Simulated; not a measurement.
# V_N (+1) in a 104-atom cell of Li9S3N (Pm-3m), part 2 of 2

Wanted: the geometry of V_N at charge +1 in Li9S3N (Pm-3m), and the states that it brings. We take a cell of 104 host atoms with 1 N taken out.

Plane-wave PAW DFT, PBEsol; relaxation and single points of a defect supercell at fixed charge in a uniform background.

So far: Set-up; Relaxing the atoms, PBEsol.

### Step 3. Single point on the relaxed structure

Level of this step: plane-wave PAW DFT, PBEsol; single point of a charged defect supercell on the structure relaxed with PBEsol.

Defect states can disperse in a cell of this size, so the energy is taken again at a 2×2×2 shifted mesh, on the relaxed structure. This run also reports how far each state near the gap is spread.

The sampling is now a 2×2×2 shifted mesh.

The input, qp1.point/input.yaml:

```yaml
crystal:
  checkpoint: "../qp1.relax.run"
  host: checkpoint
total_charge: 1
basis:
  ecutwfc: 420
  xc_grid: 2
hamiltonian:
  xc: pbesol
kpoints:
  mp_grid: { grid: [2, 2, 2], shift: [0.5, 0.5, 0.5] }
scf:
  occupations: { method: fermi_dirac, width: 0.01 }
  max_iter: 100
output:
  forces: true
  eigenvalues: true
  charged_corrections:
    epsilon: 4.54
    static_epsilon: 11.18
    defect_position: [0.5, 0.5, 0.5]
  eigenstates: { localisation: true }
  populations: true
  band_densities: [{ bands: [v1, v1] }, { bands: [c1, c1] }]
  write_density: true
  write_potential: true
  volumetric_format: npy
checkpoint:
  read: "../qp1.relax.run"
  write: "../qp1.point.run"
  compress: false
  write_wavefunctions: false
  write_every: 100000
```

Command:

```console
> dft run input.yaml --threads 4 --pin off --max-ram 7536MiB --backend cpu --events-out ev --progress --plain --runs-dir out
```

Numbers of over 12 decimals in the logs are rounded to 6 here.

The log of the run:

```text
[...]
crystal.checkpoint: the structure is that of <dir>, a `relax` run, at its step 4: its result, under pbesol at a charge of 1 e; 103 atoms read, 0 with a starting moment; crystal.structure_sha256 for this input is
[...]
Crystal: 103 atoms, lattice volume = 1298.402 Å³
Basis set: ecut = 420 eV, 25413 PW (Γ), exchange–correlation on 150×150×150 points (8 copies of the dense FFT grid, shifted against one another)
Bands: 300, of which v1, the nominal top of the filled ones, is band 197 counted from 1 (196 counted from 0)
Symmetry: 1 space group operations
[...]
k-points: 4 of 8 (time reversal used)
[...]
Stability of the state it starts from, as read at its close in the unpolarized treatment: not read negative (Ritz values of 1 − χ₀K, real part plus size of imaginary part, from 1.1 to 1.3, by its mixing steps under no symmetry)
[...]
iter 1 solved again at ethr=2.95e-7 eV; its pass at ethr=3.10e-3 eV (dr2=1.16e-3 eV) is discarded
[...]
SCF iter   6: F=-38616.212053 eV  HF=-38616.212053 eV  |F-HF|=7.49e-10  |Δ(HF+E_count)|=  9.46e-10  Δρ=2.22e-7  dr2=1.34e-9  ethr=2.99e-12  ⟨swp⟩=16.2  Hψ=8201  notcnv=0
SCF 1 converged in 6 iterations: F = -38616.212053 eV  dr2 = 1.34e-9
[...]
SCF converged after 6 iterations
Free energy (F): -38616.212053 eV
[...]
Internal energy: -38616.212053 eV  (E = F + TS)
E sigma→0 (E₀):  -38616.212053 eV
Fermi energy:    5.458839 eV
[...]
--- Forces (eV/Å), atoms counted from 1 ---
  atom   1  Li    -0.00869403    -0.01380110    -0.01030964
  atom   2  Li    -0.00617125    -0.00829550    -0.00689434
  atom   3  Li    -0.00576872    -0.00492826    -0.00527026
  [... 15 atoms left out ...]
  atom  19  Li    -0.00465280    -0.00506957    -0.00860883
  [... 7 atoms left out ...]
  atom  27  Li    -0.00542346    -0.00840010    -0.00647852
  [... 10 atoms left out ...]
  atom  38  S      0.00981994     0.00295920     0.01026820
  [... 5 atoms left out ...]
  atom  44  Li     0.00944286     0.00445067     0.00396745
  [... 15 atoms left out ...]
  atom  60  Li    -0.00902434    -0.00377399    -0.00344807
  [... 2 atoms left out ...]
  atom  63  S      0.00323508     0.00886754     0.00891841
  [... 5 atoms left out ...]
  atom  69  Li     0.00417761     0.00801214     0.00592311
  [... 17 atoms left out ...]
  atom  87  Li     0.00416123     0.00588247     0.00803479
  [... 5 atoms left out ...]
  atom  93  Li     0.00644499     0.00547364     0.00504217
  [... 10 atoms left out ...]
  max |Σ_I F_I| component: 1.01e-6 eV/Å
--- Charged-cell corrections in eV (Makov–Payne, q = +1.000 e, ε = 4.540 of the electrons, 11.180 with the ions) ---
[...]
E_corr1          = +0.412447  (monopole, q²α_M/2εL)
  F Makov-Payne    = n/a  (the rows are of the electrons' constant alone; dft place-levels tells what screens the charge)
[...]
--- Band table (eV) ---
[...]
[... further k-points left out ...]
--- Löwdin populations: 103 sites ---
  site symbol       q [e]
     0     Li      2.3614
     1     Li      2.3602
     2     Li      2.4495
  [... 15 atoms left out ...]
    18     Li      2.4476
  [... 7 atoms left out ...]
    26     Li      2.4478
  [... 10 atoms left out ...]
    37      S      7.0945
  [... 5 atoms left out ...]
    43     Li      2.4474
  [... 15 atoms left out ...]
    59     Li      2.4474
  [... 2 atoms left out ...]
    62      S      7.0945
  [... 5 atoms left out ...]
    68     Li      2.4477
  [... 17 atoms left out ...]
    86     Li      2.4476
  [... 5 atoms left out ...]
    92     Li      2.4496
  [... 10 atoms left out ...]
  spilling = 0.016129 (of n_electrons = 394.000000)
--- Band densities, each state counted as filled ---
  window                                       electrons  max residual (eV)  cut levels
  bands: [v1, v1]                               2.000000             3.0e-9           0
  bands: [c1, c1]                               2.000000             1.4e-5           1
```

The job ended after 59 s (4 threads of Intel Xeon 6975P-C (Granite Rapids), shared host; peak memory 5.3 GiB; 3.8 min of CPU time).

Under PBEsol at a 2×2×2 shifted mesh the largest force component on this structure is 0.01 eV/Å.

From eigenstates.tsv, first k-point; energies on the run's zero. The participation number counts the atoms that a state is spread over, of 103; bands count from 0.

```csv
spin,band,energy (eV),occupation,participation,largest share on,share
both,191,3.473,2.00,17.2,N91,0.12
both,192,3.481,2.00,11.2,N65,0.24
both,193,3.482,2.00,11.1,N39,0.22
both,194,3.577,2.00,15.8,N52,0.15
both,195,3.577,2.00,15.8,N78,0.15
both,196,4.365,2.00,12.8,Li27,0.10
both,197,6.559,0.00,85.7,Li44,0.02
both,198,6.560,0.00,85.8,Li27,0.02
both,199,6.795,0.00,32.3,Li3,0.09
both,200,7.066,0.00,28.9,Li44,0.09
both,201,7.067,0.00,28.9,Li27,0.09
```

Under PBEsol at the first k-point of a 2×2×2 shifted mesh, the highest filled state is spread over 13 of 103 atoms, and the lowest empty one, 2.19 eV above it, is spread over 86 of 103 atoms.

Löwdin populations of the atoms near the centre, and their excess over far atoms of the same element, which can also hold differences between inequivalent host sites (the log counts sites from 0):

```csv
atom,distance from the centre (Å),electrons,excess
Li3,2.26,2.450,0.090
Li93,2.26,2.450,0.090
Li60,2.27,2.447,0.088
Li87,2.27,2.448,0.088
Li69,2.27,2.448,0.088
Li27,2.27,2.448,0.089
Li19,2.27,2.448,0.088
Li44,2.28,2.447,0.088
```

Smooth density of the highest filled band in the ac plane at fractional y = 0.500, through the centre, with atoms of S and N within 0.45 Å of it.

Ten steps, logarithmic in the rise over the least value, from '_' (0.000 Å⁻³) to '@' (0.076 Å⁻³), each cell a mean:
```
++==--..____________________::==--..____________________::--++
--::..______..______________..::::..____________________..::--
....____..::::::..____________________________..::::....____..
______..::--==--::__________________________..--====--::..____
______..--==++++::__________________________..==++++==::..____
______..::====--..--::____..::::::::..__..::::..====--::..____
________......::====::__::--========--..__--==--........______
______________::--::..--++**********++==::..::--..____________
__________________..--++####%%%%%%%%##**++::__________________
________________..==++##%%@@@@@@@@@@%%%%**++--..______________
__....________..--++**%%@@@@@@@@@@@@@@%%##**==::..________....
--==::..______::--++##%%@@@@@@@@@@@@@@%%##**==--..______..--==
::--::________::--++##%%@@@@@@@@@@@@@@%%##**==--..______..::--
______________..::==**##%%@@@@@@@@@@@@%%##++--::______________
________________..--++**##%%%%@@@@%%%%##**==::________________
______________....__::==**##########**++--........____________
______________::==--....--++++****++==--..::----..____________
______..::----..--==::__..::--------::__..--==::::--::..______
______..--==++==......______........______....--++++==::..____
______..--==++==::__________________________..--++==--::..____
______..::------::__________________________..::----::..______
::....__........____________......____________........____..::
==--::..____________________::----..____________________..--==
++++--..____________________..--::____________________..::==++
```
Columns run along a (10.9 Å), rows up along c (10.9 Å). Atoms in or near the plane, at fractional coordinates: S at (0.25, 0.25), N at (0.00, 0.00), S at (0.25, 0.75), N at (0.00, 0.50), S at (0.75, 0.25), N at (0.50, 0.00), S at (0.75, 0.75).

Smooth density of the lowest empty band in the ac plane at fractional y = 0.500, through the centre, with atoms of S and N within 0.45 Å of it.

Ten steps, logarithmic in the rise over the least value, from '0' (0.21 × 1e-3 Å⁻³) to '9' (7.02 × 1e-3 Å⁻³), each cell a mean:
```
5446788888875566765678888887523
4345788888765444444578888876433
6666677877665677765567787766666
8877667775457888887645777556788
8888777875467899998755787567888
9888778778778999998877767878889
8887766788678999999866677777888
8877524775468999998752676446788
7766556776678999987666777655667
6545678888888888776778888876445
7546789999998865456889999987547
8546899999998740057899999987547
8646889999987632468999999987537
6545788999887656788999999886546
6655567888777788899888887766556
7776545675467899999865676446777
8887656775468999999755886457788
9888778767778999999778877777888
9888777777678999998766778877889
8887645786357899988742677767888
7776666776556788877655677766777
5555678887765556655567888876555
3135788888765454444678888886433
6346788988876688875678888887545
```
Columns run along a (10.9 Å), rows up along c (10.9 Å). Atoms in or near the plane, at fractional coordinates: S at (0.25, 0.25), N at (0.00, 0.00), S at (0.25, 0.75), N at (0.00, 0.50), S at (0.75, 0.25), N at (0.50, 0.00), S at (0.75, 0.75).

Electrostatic potential energy in the ac plane at fractional y = 0.500, through the centre, with atoms of S and N within 0.45 Å of it. With pseudopotentials it is smooth inside the atoms' cores, unlike the true potential.

Values in eV, 13 rows by 16 columns, each cell a mean:
```
-14   6   7   7   8   7   7  -7 -14   6   7   7   8   7   7  -8
  8   5   5   6   6   5   5   7   8   5   5   6   6   5   5   7
  8   7   4 -18 -22   0   7   7   8   7   4 -18 -22  -1   7   7
  8   7   3 -24 -28  -3   7   8   8   7   3 -24 -28  -4   7   8
  8   6   5   3   3   5   5   7   7   6   5   4   2   5   5   7
 -4   6   6   7   7   6   6   8   8   7   6   7   7   6   6   0
-29   4   8   8   8   7   8   8   8   8   7   8   8   8   8 -20
  4   6   6   7   7   6   6   8   8   6   6   7   7   6   6   5
  7   6   5  -2  -4   4   6   7   7   6   5  -2  -4   4   6   7
  8   7   2 -28 -30  -5   7   8   8   7   2 -27 -30  -6   7   8
  7   6   4 -11 -15   2   6   7   8   6   5 -10 -15   2   6   7
  7   6   5   7   7   6   5   7   7   6   5   7   7   6   5   7
-23   5   7   8   8   7   7 -15 -23   6   7   8   8   7   7 -15
```
Columns run along a (10.9 Å; values clipped at the 3rd and 97th percentile), rows up along c (10.9 Å). Atoms in or near the plane, at fractional coordinates: S at (0.25, 0.25), N at (0.00, 0.00), S at (0.25, 0.75), N at (0.00, 0.50), S at (0.75, 0.25), N at (0.50, 0.00), S at (0.75, 0.75).

From the caveats of place-levels on the PBEsol run of this state at a 2×2×2 shifted mesh, each cut to its opening words:

- charge +1: it parts from the run at its places by a charge that spreads by about 4 Å along one vector (1.9 Å or more is wide), by its potential at epsilon 4.54, taken for [...]
- charge +1: its displacements don't fall off away from the defect: farther atoms stand 0.019 Å off the host's places

### Step 4. Outcome

```yaml
charge: +1
total_moment: none, the run has no spin polarisation
energy_gained_in_the_first_finished_relaxation_of_this_state_as_set_up: 1.71 eV, from the randomly displaced start
largest_displacement_from_the_ideal_sites: 0.22 Å
atoms_nearest_to_the_centre: Li 2.26, Li 2.26, Li 2.27, Li 2.27, Li 2.27, Li 2.27, Li 2.27, Li 2.28 Å
highest_filled_state_at_the_first_k_point: spread over 13 of 103 atoms
lowest_empty_state_at_the_first_k_point: 2.19 eV above it, spread over 86 of 103 atoms
```

What this shows: At charge +1 the cell relaxes by 1.71 eV from its start (a figure that depends in part on that start) in its first finished relaxation; after the last one (PBEsol) atoms stand up to 0.22 Å from the ideal sites; at the first k-point the highest filled state is spread over 13 of 103 atoms and the lowest empty one lies 2.19 eV above it. place-levels (PBEsol) holds charge +1 at 0 μB, and puts (+2/+1) at 0.32 eV and (+1/0) at 2.44 eV (with band filling) above the valence top, with a gap of 2.37 eV. The energy fell by 1.712 eV from the randomly displaced start; against the sites as typed, Li44 ends farthest off, by 0.22 Å, once the mean shift is taken out. Against a neutral run at the same places, place-levels reads the difference in charge as wide (3.98 Å where it is widest against the cell, wide from 1.89 Å); the carrier so read can be that of either run. Keep in mind: PBEsol makes the gap too small and tends to spread out bound carriers.

[Logs are printed without paths, hosts, clocks, repeated set-up lines and the standing remarks that a program may print on its own settings, such as how far it seeks lower states.]

[Hosts, paths, dates, database ids (printed as entryN), source tags and the programs' standing remarks are cut or masked in the printed files.]

[A defect's name tells the site on which it was built; relaxed atoms can leave that site.]

[For some hosts the program warned that the k-mesh of the response run may be too coarse for force constants and the static dielectric constant; such warnings are not shown here.]
